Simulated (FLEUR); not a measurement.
Computed results, one entry a study.

```
Magnetic state of free Ni(001) film, 1 layer from several starts
1.0
     2.49170    0.00000    0.00000
     0.00000    2.49170    0.00000
     0.00000    0.00000   14.00000
Ni
1
Direct
  0.00000 0.00000 0.50000
# method: PBEsol; all-electron FLAPW film, Dirac cores, scalar-relativistic bands (and 1 further level or step)
# program: FLEUR MaX-R8.1
# settings of one run: kmax 3.66 1/bohr, gmax 11 1/bohr, muffin tin radii Ni: 2.24 bohr, lmax Ni: [8, 6], hist occupations, smearing width 0.05 eV, mixer Anderson, mixing 0.03, max iterations 120, stop 2.00e-5 me/bohr³, film mode on, collinear spin, 16×16×1 k-mesh, mesh matched on, starting moments 1 μB
# cost: 4 runs, 4.3 min in all on 4 MPI ranks of Arm Neoverse N1, shared host (the runs of this entry)
# notes: The run is spin-polarised, with a total moment of 0.96 μB a cell. Only 3 starts were tried; other patterns of signs, canted and longer-period orders were not.
# lowest state found: ferromagnetic (initial ferro +)
# largest site spin moment: 1.000 μB
# next finished state: non-magnetic, 140 meV a seeded atom higher
# energy gained by spin polarisation: 140 meV a seeded atom
# hyperfine field at Ni1, along its moment: 0.270 T
# orbital moment on the atom of largest spin, along its spin (spin–orbit run): 0.112 μB
```

```
EuO: parallel and opposed starts
1.0
     0.00000    2.57195    2.57195
     2.57195    0.00000    2.57195
     2.57195    2.57195    0.00000
Eu O
1 1
Direct
  0.00000 0.00000 0.00000
  0.50000 0.50000 0.50000
# method: PBEsol with U = 6.7 eV, J = 0.7 eV on Eu f; all-electron FLAPW, Dirac cores, scalar-relativistic bands (and 1 further level or step)
# program: FLEUR MaX-R8.1
# settings of one run: kmax 3.6 1/bohr, gmax 10.8 1/bohr, muffin tin radii Eu: 2.8, O: 1.71 bohr, lmax Eu: [10, 8], O: [6, 4], hist occupations, smearing width 0.05 eV, mixer Anderson, mixing 0.05, max iterations 130, stop 0.0001 me/bohr³, collinear spin, 8×8×8 k-mesh, double counting FLL, mesh matched on, seeded occupations whole cubic f orbitals, Hund's first rule, starting moments 7 0 μB
# cost: 3 runs, 3.4 min in all on 4 MPI ranks of Arm Neoverse N1, shared host (the runs of this entry)
# notes: The run is spin-polarised, with a total moment of 7.00 μB a cell. Only 2 starts were tried; other patterns of signs, canted and longer-period orders were not.
# lowest state found: ferromagnetic (initial ferro +)
# largest site spin moment: 6.95 μB
# next finished state: antiferromagnetic, 24.9 meV a seeded atom higher
# orbital moment on the atom of largest spin, along its spin (spin–orbit run): -0.0327 μB
# spin plus orbital moment: Eu 6.91 μB
```

[Logs and program files are shortened in this print: banners, set-up blocks, solver, clock and traceback lines can be left out without a mark of their own.]

[Logs are printed without paths, hosts, clocks, repeated set-up lines and the standing remarks that a program may print on its own settings, such as how far it seeks lower states.]

[Hosts, paths, dates, database ids (printed as entryN), source tags and the programs' standing remarks are cut or masked in the printed files.]

[Where a cell is said to come from a database of computed structures, the database is the Materials Project.]
